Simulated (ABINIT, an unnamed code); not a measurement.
# Quasiparticle gap of CsCdF3 (Pm-3m) in ABINIT, part 2 of 3

How does a plane-wave GW calculation on CsCdF3 (Pm-3m) run from the first input to the gap?

ABINIT 10.8.3; LDA and many-body steps on it, plane waves. Known limits of the many-body steps: not at the basis limit; d shell near the gap, gap tends to lie low; no spin-orbit coupling; coarse k mesh.

So far. Step 2 (Ground state): The gap is indirect, with the least direct gap 1.09 eV higher.

**3. Bands along the symmetry lines**

Level of this step: DFT, LDA, plane waves, norm-conserving pseudopotentials (ABINIT).

Levels along a band path, at the cheap level, show where the edges lie and whether the meshes to come will hold them.

run.abi reads:

```
acell 3*1.0 Angstrom
rprim 
  4.486810680000 0.000000000000 0.000000000000
  0.000000000000 4.486810680000 0.000000000000
  0.000000000000 0.000000000000 4.486810680000
ntypat 3
znucl 55 48 9
natom 5
typat 1 2 3 3 3
xred 
  0.000000000000 0.000000000000 0.000000000000
  0.500000000000 0.500000000000 0.500000000000
  0.000000000000 0.500000000000 0.500000000000
  0.500000000000 0.000000000000 0.500000000000
  0.500000000000 0.500000000000 0.000000000000
pp_dirpath "pseudos"
pseudos "Cs.upf, Cd.upf, F.upf"
ecut 47
iscf -2
irdden 1
kptopt 0
nkpt 50
kpt 
  0.00000000 0.00000000 0.00000000
  0.00000000 0.06250000 0.00000000
  0.00000000 0.12500000 0.00000000
  0.00000000 0.18750000 0.00000000
  0.00000000 0.25000000 0.00000000
  0.00000000 0.31250000 0.00000000
  0.00000000 0.37500000 0.00000000
  0.00000000 0.43750000 0.00000000
  0.00000000 0.50000000 0.00000000
  0.06250000 0.50000000 0.00000000
  0.12500000 0.50000000 0.00000000
  0.18750000 0.50000000 0.00000000
  0.25000000 0.50000000 0.00000000
  0.31250000 0.50000000 0.00000000
  0.37500000 0.50000000 0.00000000
  0.43750000 0.50000000 0.00000000
  0.50000000 0.50000000 0.00000000
  0.43750000 0.43750000 0.00000000
  0.37500000 0.37500000 0.00000000
  0.31250000 0.31250000 0.00000000
  0.25000000 0.25000000 0.00000000
  0.18750000 0.18750000 0.00000000
  0.12500000 0.12500000 0.00000000
  0.06250000 0.06250000 0.00000000
  0.00000000 0.00000000 0.00000000
  0.06250000 0.06250000 0.06250000
  0.12500000 0.12500000 0.12500000
  0.18750000 0.18750000 0.18750000
  0.25000000 0.25000000 0.25000000
  0.31250000 0.31250000 0.31250000
  0.37500000 0.37500000 0.37500000
  0.43750000 0.43750000 0.43750000
  0.50000000 0.50000000 0.50000000
  0.43750000 0.50000000 0.43750000
  0.37500000 0.50000000 0.37500000
  0.31250000 0.50000000 0.31250000
  0.25000000 0.50000000 0.25000000
  0.18750000 0.50000000 0.18750000
  0.12500000 0.50000000 0.12500000
  0.06250000 0.50000000 0.06250000
  0.00000000 0.50000000 0.00000000
  0.50000000 0.50000000 0.50000000
  0.50000000 0.50000000 0.43750000
  0.50000000 0.50000000 0.37500000
  0.50000000 0.50000000 0.31250000
  0.50000000 0.50000000 0.25000000
  0.50000000 0.50000000 0.18750000
  0.50000000 0.50000000 0.12500000
  0.50000000 0.50000000 0.06250000
  0.50000000 0.50000000 0.00000000
istwfk *1
nband 32
nbdbuf 2
tolwfr 1e-08
nstep 40
prtwf 0
prtvol 0
indata_prefix "in"
outdata_prefix "out"
tmpdata_prefix "tmp"
```

The run is started by

```console
$ OMP_NUM_THREADS=1 mpirun -n 4 abinit run.abi > log
```

Numbers of over 12 decimals in the logs are rounded to 6 here.

The log of the run:

```text
.Version 10.8.3 of ABINIT. v10.8.2 released Aug 2026.

 Symmetries : space group Pm -3 m (#221); Bravais cP (primitive cubic)
[... echo of the input left out ...]
== DATASET  1 ==================================================================
-   mpi_nproc: 4, omp_nthreads: 1 (-1 if OMP is not activated)

--- !DatasetInfo
iteration_state: {dtset: 1, }
dimensions: {natom: 5, nkpt: 50, mband: 32, nsppol: 1, nspinor: 1, nspden: 1, mpw: 9448, }
cutoff_energies: {ecut:  47.0, pawecutdg:  -1.0, }
electrons: {nelect:   5.00000000E+01, charge:   0.00000000E+00, occopt:   1.00000000E+00, tsmear:   1.00000000E-02, }

 Real(R)+Recip(G) space primitive vectors, cartesian coordinates (Bohr,Bohr^-1):
 R(1)=  8.4788434  0.0000000  0.0000000  G(1)=  0.1179406  0.0000000  0.0000000
 R(2)=  0.0000000  8.4788434  0.0000000  G(2)=  0.0000000  0.1179406  0.0000000
 R(3)=  0.0000000  0.0000000  8.4788434  G(3)=  0.0000000  0.0000000  0.1179406
 Unit cell volume ucvol=  6.0955070E+02 bohr^3
 Angles (23,13,12)=  9.00000000E+01  9.00000000E+01  9.00000000E+01 degrees

 getcut: wavevector=  0.0000  0.0000  0.0000  ngfft=  54  54  54
         ecut(hartree)=     47.000   => boxcut(ratio)=   2.06368

--- Pseudopotential description ------------------------------------------------
- Cs Generated using ONCVPSP code by D. R. Hamann
- 55.00000   9.00000  201201                  znucl, zion, pspdat
12 -1012 3 -1 2328                            pspcod,pspxc,lmax,lloc,mmax
     nproj     2     2     2     2
  pspatm : epsatm=   21.68725381
         --- l  ekb(1:nproj) -->
             0    6.247599    0.778427
             1    6.343167    0.797067
             2    3.778962    0.917083
[...]
pspatm: atomic psp has been read  and splines computed

- Cd Generated using ONCVPSP code by D. R. Hamann
- 48.00000  20.00000  180309                  znucl, zion, pspdat
12 -1012 2 -1 1336                            pspcod,pspxc,lmax,lloc,mmax
     nproj     2     2     2     0
  pspatm : epsatm=   23.37058476
         --- l  ekb(1:nproj) -->
[...]
pspatm: atomic psp has been read  and splines computed

- F Generated using ONCVPSP code by D. R. Hamann
-  9.00000   7.00000  201202                  znucl, zion, pspdat
12 -1012 2 -1 824                             pspcod,pspxc,lmax,lloc,mmax
     nproj     2     2     1     0
  pspatm : epsatm=    4.94580260
         --- l  ekb(1:nproj) -->
[...]
2   -2.364936
 pspatm: atomic psp has been read  and splines computed

--------------------------------------------------------------------------------

================================================================================
 prteigrs : about to open file out_EIG
 Non-SCF case, kpt    1 (  0.00000  0.00000  0.00000), residuals and eigenvalues=
  2.64E-09  3.05E-09  6.15E-09  5.30E-09  3.66E-09  3.13E-09  5.78E-09  1.42E-09
[...]
Non-SCF case, kpt   49 (  0.50000  0.50000  0.06250), residuals and eigenvalues=
[...]
4.5634E-01  4.5634E-01
 Non-SCF case, kpt   50 (  0.50000  0.50000  0.00000), residuals and eigenvalues=
[...]
3.4628E-03  1.4625E-02  1.4625E-02  2.0048E-02  2.0048E-02  2.6409E-02
  6.5187E-02  2.9646E-01  3.9238E-01  4.1170E-01  4.1170E-01  4.4675E-01
  4.4676E-01  4.5912E-01

--- !ResultsGS
iteration_state: {dtset: 1, }
comment   : Summary of ground state results
lattice_vectors:
- [  8.4788434,   0.0000000,   0.0000000, ]
- [  0.0000000,   8.4788434,   0.0000000, ]
- [  0.0000000,   0.0000000,   8.4788434, ]
lattice_lengths: [   8.47884,    8.47884,    8.47884, ]
lattice_angles: [ 90.000,  90.000,  90.000, ] # degrees, (23, 13, 12)
lattice_volume:   6.0955070E+02
convergence: {deltae:  0.000E+00, res2:  0.000E+00, residm:  9.995E-09, diffor:  0.000E+00, }
etotal    :  -2.72649421E+02
entropy   :   0.00000000E+00
fermie    :   6.52494499E-02
cartesian_stress_tensor: null
pressure_GPa: null
xred      :
- [  0.0000E+00,   0.0000E+00,   0.0000E+00, Cs]
- [  5.0000E-01,   5.0000E-01,   5.0000E-01, Cd]
- [  0.0000E+00,   5.0000E-01,   5.0000E-01,  F]
- [  5.0000E-01,   0.0000E+00,   5.0000E-01,  F]
- [  5.0000E-01,   5.0000E-01,   0.0000E+00,  F]
cartesian_forces: null
force_length_stats: {min: null, max: null, mean: null, }

 Integrated electronic density in atomic spheres:
 ------------------------------------------------
 Atom  Sphere_radius  Integrated_density
[...]
================================================================================

 ----iterations are completed or convergence reached----

 Mean square residual over all n,k,spin=   64.857E-10; max=  99.955E-10
 reduced coordinates (array xred) for    5 atoms
[...]
0.500000000000      0.000000000000      0.500000000000
       0.500000000000      0.500000000000      0.000000000000

 cartesian coordinates (angstrom) at end:
    1      0.000000     0.000000     0.000000
    2      2.243405     2.243405     2.243405
    3      0.000000     2.243405     2.243405
    4      2.243405     0.000000     2.243405
    5      2.243405     2.243405     0.000000
 length scales=  1.889726125908  1.889726125908  1.889726125908 bohr
              =  1.000000000000  1.000000000000  1.000000000000 angstroms
 prteigrs : about to open file out_EIG
 Eigenvalues (hartree) for nkpt=  50  k points:
 kpt#   1, nband= 32, wtk=  1.00000, kpt=  0.0000  0.0000  0.0000 (reduced coord)
[...]
kpt#   2, nband= 32, wtk=  1.00000, kpt=  0.0000  0.0625  0.0000 (reduced coord)
[...]
kpt#   3, nband= 32, wtk=  1.00000, kpt=  0.0000  0.1250  0.0000 (reduced coord)
[...]
kpt#  49, nband= 32, wtk=  1.00000, kpt=  0.5000  0.5000  0.0625 (reduced coord)
[...]
kpt#  50, nband= 32, wtk=  1.00000, kpt=  0.5000  0.5000  0.0000 (reduced coord)
[...]
-0.04215   -0.03502    0.00346    0.01462    0.01462    0.02005    0.02005    0.02641
   0.06519    0.29646    0.39238    0.41170    0.41170    0.44675    0.44676    0.45912

== END DATASET(S) ==============================================================
================================================================================

 -outvars: echo values of variables after computation  --------
            nband          32
             nkpt          50
          spgroup         221
 [... the other variables as echoed above ...]

 Calculation completed.
```

Numbers from this step:

```yaml
gap: 3.083 eV
k_of_the_valence_top: 0.5, 0.5, 0.5
k_of_the_conduction_bottom: 0, 0, 0
least_direct_gap: 4.172 eV
```

The gap is 3.083 eV, as in the run before at this level.

Electronic bands along the path, in eV, zero at the top of the highest filled band:

```tsv
point	band 22	band 23	band 24	band 25	band 26	band 27	band 28	band 29
Γ	-1.45	-1.09	-1.09	-1.09	3.08	7.41	7.41	9.53
halfway	-1.45	-1.45	-1.13	-1.13	4.10	7.81	7.91	9.68
X	-1.47	-1.47	-1.12	-1.12	5.53	7.33	8.26	9.63
halfway	-1.41	-1.25	-1.10	-0.61	5.87	7.99	8.93	9.32
M	-1.23	-1.23	-1.06	0.00	6.29	8.90	9.43	9.43
halfway	-1.41	-1.33	-1.22	-0.86	4.81	8.07	8.73	9.34
Γ	-1.45	-1.09	-1.09	-1.09	3.08	7.41	7.41	9.53
halfway	-1.31	-1.25	-0.90	-0.90	5.32	8.55	8.55	9.61
R	-0.98	-0.98	0.00	0.00	7.03	7.03	7.03	8.09
halfway	-1.21	-1.07	-1.01	-0.49	6.15	8.02	8.26	9.52
X	-1.47	-1.47	-1.12	-1.12	5.53	7.33	8.26	9.63
jump to R	-0.98	-0.98	0.00	0.00	7.03	7.03	7.03	8.09
halfway	-1.10	-1.05	-0.90	0.00	6.53	7.85	7.85	9.13
M	-1.23	-1.23	-1.06	0.00	6.29	8.90	9.43	9.43
```

**4. Empty states on the mesh, 2×2×2 mesh, 187 bands**

The sums over transitions need many empty states on a uniform mesh; this step solves for them.

run.abi reads:

```
acell 3*1.0 Angstrom
rprim 
  4.486810680000 0.000000000000 0.000000000000
  0.000000000000 4.486810680000 0.000000000000
  0.000000000000 0.000000000000 4.486810680000
ntypat 3
znucl 55 48 9
natom 5
typat 1 2 3 3 3
xred 
  0.000000000000 0.000000000000 0.000000000000
  0.500000000000 0.500000000000 0.500000000000
  0.000000000000 0.500000000000 0.500000000000
  0.500000000000 0.000000000000 0.500000000000
  0.500000000000 0.500000000000 0.000000000000
pp_dirpath "pseudos"
pseudos "Cs.upf, Cd.upf, F.upf"
ecut 47
ngkpt 2 2 2
nshiftk 1
shiftk 0 0 0
kptopt 1
chksymbreak 0
iscf -2
irdden 1
istwfk *1
nband 187
nbdbuf 16
tolwfr 1e-09
nstep 60
prtvol 0
indata_prefix "in"
outdata_prefix "out"
tmpdata_prefix "tmp"
```

The log of the run:

```text
.Version 10.8.3 of ABINIT. v10.8.2 released Aug 2026.

 Symmetries : space group Pm -3 m (#221); Bravais cP (primitive cubic)
[... echo of the input left out ...]
== DATASET  1 ==================================================================
-   mpi_nproc: 4, omp_nthreads: 1 (-1 if OMP is not activated)

--- !DatasetInfo
iteration_state: {dtset: 1, }
dimensions: {natom: 5, nkpt: 4, mband: 187, nsppol: 1, nspinor: 1, nspden: 1, mpw: 9448, }
cutoff_energies: {ecut:  47.0, pawecutdg:  -1.0, }
electrons: {nelect:   5.00000000E+01, charge:   0.00000000E+00, occopt:   1.00000000E+00, tsmear:   1.00000000E-02, }

 Real(R)+Recip(G) space primitive vectors, cartesian coordinates (Bohr,Bohr^-1):
 R(1)=  8.4788434  0.0000000  0.0000000  G(1)=  0.1179406  0.0000000  0.0000000
 R(2)=  0.0000000  8.4788434  0.0000000  G(2)=  0.0000000  0.1179406  0.0000000
 R(3)=  0.0000000  0.0000000  8.4788434  G(3)=  0.0000000  0.0000000  0.1179406
 Unit cell volume ucvol=  6.0955070E+02 bohr^3
 Angles (23,13,12)=  9.00000000E+01  9.00000000E+01  9.00000000E+01 degrees

 getcut: wavevector=  0.0000  0.0000  0.0000  ngfft=  54  54  54
         ecut(hartree)=     47.000   => boxcut(ratio)=   2.06368

--- Pseudopotential description ------------------------------------------------
- Cs Generated using ONCVPSP code by D. R. Hamann
- 55.00000   9.00000  201201                  znucl, zion, pspdat
12 -1012 3 -1 2328                            pspcod,pspxc,lmax,lloc,mmax
     nproj     2     2     2     2
  pspatm : epsatm=   21.68725381
         --- l  ekb(1:nproj) -->
             0    6.247599    0.778427
             1    6.343167    0.797067
             2    3.778962    0.917083
[...]
pspatm: atomic psp has been read  and splines computed

- Cd Generated using ONCVPSP code by D. R. Hamann
- 48.00000  20.00000  180309                  znucl, zion, pspdat
12 -1012 2 -1 1336                            pspcod,pspxc,lmax,lloc,mmax
     nproj     2     2     2     0
  pspatm : epsatm=   23.37058476
         --- l  ekb(1:nproj) -->
[...]
pspatm: atomic psp has been read  and splines computed

- F Generated using ONCVPSP code by D. R. Hamann
-  9.00000   7.00000  201202                  znucl, zion, pspdat
12 -1012 2 -1 824                             pspcod,pspxc,lmax,lloc,mmax
     nproj     2     2     1     0
  pspatm : epsatm=    4.94580260
         --- l  ekb(1:nproj) -->
[...]
2   -2.364936
 pspatm: atomic psp has been read  and splines computed

--------------------------------------------------------------------------------

================================================================================
 prteigrs : about to open file out_EIG
 Non-SCF case, kpt    1 (  0.00000  0.00000  0.00000), residuals and eigenvalues=
  4.02E-10  2.00E-10  2.48E-10  3.37E-10  7.57E-11  1.14E-10  1.70E-10  1.14E-10
  1.54E-10  2.43E-10  7.93E-10  1.44E-10  1.28E-10  8.76E-10  1.58E-10  9.79E-10
  9.48E-11  2.27E-10  3.71E-10  1.11E-10  1.38E-10  1.60E-10  1.15E-10  2.05E-10
[...]
-3.5632E+00 -2.1368E+00 -2.1368E+00 -2.1368E+00 -6.7464E-01 -6.6090E-01
 -6.6090E-01 -5.9194E-01 -1.1837E-01 -1.1837E-01 -1.1837E-01 -1.1671E-01
 -1.1671E-01 -1.1671E-01 -1.0273E-01 -1.0273E-01 -3.5333E-02 -3.5333E-02
[...]
2.7804E+00  2.8009E+00  2.8009E+00  2.8009E+00  2.8072E+00  2.8072E+00
  2.8072E+00  2.8220E+00  2.8220E+00  2.8679E+00  2.9215E+00  2.9219E+00
  2.9349E+00
 prteigrs : prtvol=0 or 1, do not print more k-points.

--- !ResultsGS
iteration_state: {dtset: 1, }
comment   : Summary of ground state results
lattice_vectors:
- [  8.4788434,   0.0000000,   0.0000000, ]
- [  0.0000000,   8.4788434,   0.0000000, ]
- [  0.0000000,   0.0000000,   8.4788434, ]
lattice_lengths: [   8.47884,    8.47884,    8.47884, ]
lattice_angles: [ 90.000,  90.000,  90.000, ] # degrees, (23, 13, 12)
lattice_volume:   6.0955070E+02
convergence: {deltae:  0.000E+00, res2:  0.000E+00, residm:  9.903E-10, diffor:  0.000E+00, }
etotal    :  -2.72649421E+02
entropy   :   0.00000000E+00
fermie    :   6.52494499E-02
cartesian_stress_tensor: null
pressure_GPa: null
xred      :
- [  0.0000E+00,   0.0000E+00,   0.0000E+00, Cs]
- [  5.0000E-01,   5.0000E-01,   5.0000E-01, Cd]
- [  0.0000E+00,   5.0000E-01,   5.0000E-01,  F]
- [  5.0000E-01,   0.0000E+00,   5.0000E-01,  F]
- [  5.0000E-01,   5.0000E-01,   0.0000E+00,  F]
cartesian_forces: null
force_length_stats: {min: null, max: null, mean: null, }

 Integrated electronic density in atomic spheres:
 ------------------------------------------------
 Atom  Sphere_radius  Integrated_density
[...]
================================================================================

 ----iterations are completed or convergence reached----

 Mean square residual over all n,k,spin=   41.571E-11; max=  99.033E-11
 reduced coordinates (array xred) for    5 atoms
[...]
0.500000000000      0.500000000000      0.000000000000

 cartesian coordinates (angstrom) at end:
    1      0.000000     0.000000     0.000000
    2      2.243405     2.243405     2.243405
    3      0.000000     2.243405     2.243405
    4      2.243405     0.000000     2.243405
    5      2.243405     2.243405     0.000000
 length scales=  1.889726125908  1.889726125908  1.889726125908 bohr
              =  1.000000000000  1.000000000000  1.000000000000 angstroms
 prteigrs : about to open file out_EIG
 Eigenvalues (hartree) for nkpt=   4  k points:
 kpt#   1, nband=187, wtk=  0.12500, kpt=  0.0000  0.0000  0.0000 (reduced coord)
[...]
2.74859    2.76298    2.76298    2.76298    2.78041    2.78041    2.78041    2.80093
   2.80093    2.80093    2.80723    2.80723    2.80723    2.82199    2.82199    2.86789
   2.92148    2.92189    2.93488
 prteigrs : prtvol=0 or 1, do not print more k-points.

== END DATASET(S) ==============================================================
================================================================================

 -outvars: echo values of variables after computation  --------
            nband         187
             nkpt           4
          spgroup         221
 [... the other variables as echoed above ...]

 Calculation completed.
```

This step gave:

```
gap                                                           : 3.083 eV
k of the valence top                                          : 0.5, 0.5, 0.5
k of the conduction bottom                                    : 0, 0, 0
least direct gap                                              : 4.172 eV
k points computed                                             : 4
lowest point of the top converged band, above the valence top : 73.0601 eV
```

On this mesh the gap is 3.083 eV.

**5. Screening, 2×2×2 mesh, 171 bands, screening to 176.9 eV**

The RPA dielectric matrix is built and inverted for each q.

This step: RPA screening on LDA, plane waves, norm-conserving pseudopotentials.

run.abi, as its differences from that of step 4:

```diff
@@ -23,10 +23,11 @@
 chksymbreak 0
-iscf -2
-irdden 1
 istwfk *1
-nband 187
-nbdbuf 16
-tolwfr 1e-09
-nstep 60
-prtvol 0
+occopt 1
+irdwfk 1
+optdriver 3
+nband 171
+ecuteps 6.5
+inclvkb 2
+awtr 1
+symchi 1
 indata_prefix "in"
```

The log of the run:

```text
.Version 10.8.3 of ABINIT. v10.8.2 released Aug 2026.

 Symmetries : space group Pm -3 m (#221); Bravais cP (primitive cubic)
[... echo of the input left out ...]
== DATASET  1 ==================================================================
-   mpi_nproc: 4, omp_nthreads: 1 (-1 if OMP is not activated)

--- !DatasetInfo
iteration_state: {dtset: 1, }
dimensions: {natom: 5, nkpt: 4, mband: 171, nsppol: 1, nspinor: 1, nspden: 1, mpw: 9448, }
cutoff_energies: {ecut:  47.0, pawecutdg:  -1.0, }
electrons: {nelect:   5.00000000E+01, charge:   0.00000000E+00, occopt:   1.00000000E+00, tsmear:   1.00000000E-02, }

 SCREENING: Calculation of the susceptibility and dielectric matrices

 Based on a program developped by R.W. Godby, V. Olevano, G. Onida, and L. Reining.
 Incorporated in ABINIT by V. Olevano, G.-M. Rignanese, and M. Torrent.
.Using double precision arithmetic ; gwpc =  8

[... cell and pseudopotentials left out ...]
--------------------------------------------------------------------------------

 ==== K-mesh for the wavefunctions ====
 Number of points in the irreducible wedge :     4
[... list of points left out ...]
 Together with 48 symmetry operations and time-reversal symmetry
 yields     8 points in the full Brillouin Zone.

 ==== Q-mesh for the screening function ====
 Number of points in the irreducible wedge :     4
[... list of points left out ...]
 Together with 48 symmetry operations and time-reversal symmetry
 yields     8 points in the full Brillouin Zone.

 setmesh: FFT mesh size selected  =    36x   36x   36
          total number of points  =        46656

 vcoul_init : cutoff-mode = AUXILIARY_FUNCTION
 q-points for optical limit:   1
     1)      0.000010    0.000020    0.000030

- screening: taking advantage of time-reversal symmetry
- Maximum band index for partially occupied states nbvw = 25
- Remaining bands to be divided among processors   nbcw = 146
- Number of bands treated by each node ~36

 Number of electrons calculated from density =   50.0000; Expected =   50.0000
 average of density, n =  0.082028
 r_s =    1.4277
 omega_plasma =   27.6271 [eV]

 calculating chi0 at frequencies [eV] :
  1    0.000000E+00    0.000000E+00
  2    0.000000E+00    2.762712E+01

--------------------------------------------------------------------------------
  q-point number  1        q = ( 0.000000, 0.000000, 0.000000) [r.l.u.]
--------------------------------------------------------------------------------
[... chi0 elements left out ...]
 For q-point:  0.000010 0.000020 0.000030
  dielectric constant =   2.7207
  dielectric constant without local fields =   2.9839

  Average fulfillment of the sum rule on Im[epsilon] for q-point    1 :     60.02  [%]
[... wings left out ...]
  q-point number  2        q = ( 0.500000, 0.000000, 0.000000) [r.l.u.]
--------------------------------------------------------------------------------
[... chi0 elements left out ...]
  Average fulfillment of the sum rule on Im[epsilon] for q-point    2 :     66.79  [%]

 [... 2 further q-points ...]
```

Numbers from this step:

```
ε∞ with local fields, on this mesh, along the program's q direction : 2.721
the same without local fields                                       : 2.984
plasma frequency                                                    : 27.63 eV
plane waves in the screening matrix                                 : 461
```

Local fields lower ε∞ by 9 %. On a Γ-centred mesh this coarse the value itself is usually too large, while a short band sum pulls it down.

(Continued in part 3 of 3.)

[Paths, hosts, dates, memory and timing lines, banners, echoed tables and standing remarks are left out of the program output.]

[Logs are printed without paths, hosts, clocks, repeated set-up lines and the standing remarks that a program may print on its own settings, such as how far it seeks lower states.]

[Runs of the session that timed out or met a known fault of the program may be left out.]

[Hosts, paths, dates, database ids (printed as entryN), source tags and the programs' standing remarks are cut or masked in the printed files.]

[G0W0 gaps are taken among the corrected bands and points alone; a level outside them can change the order at an edge.]

[Where the unnamed code stands beside ABINIT at settings called matched, ABINIT's density can come from a denser mesh and the files from another edition; pairs whose starting gaps differed by over 0.03 eV were left out, so agreement reads better than it is.]
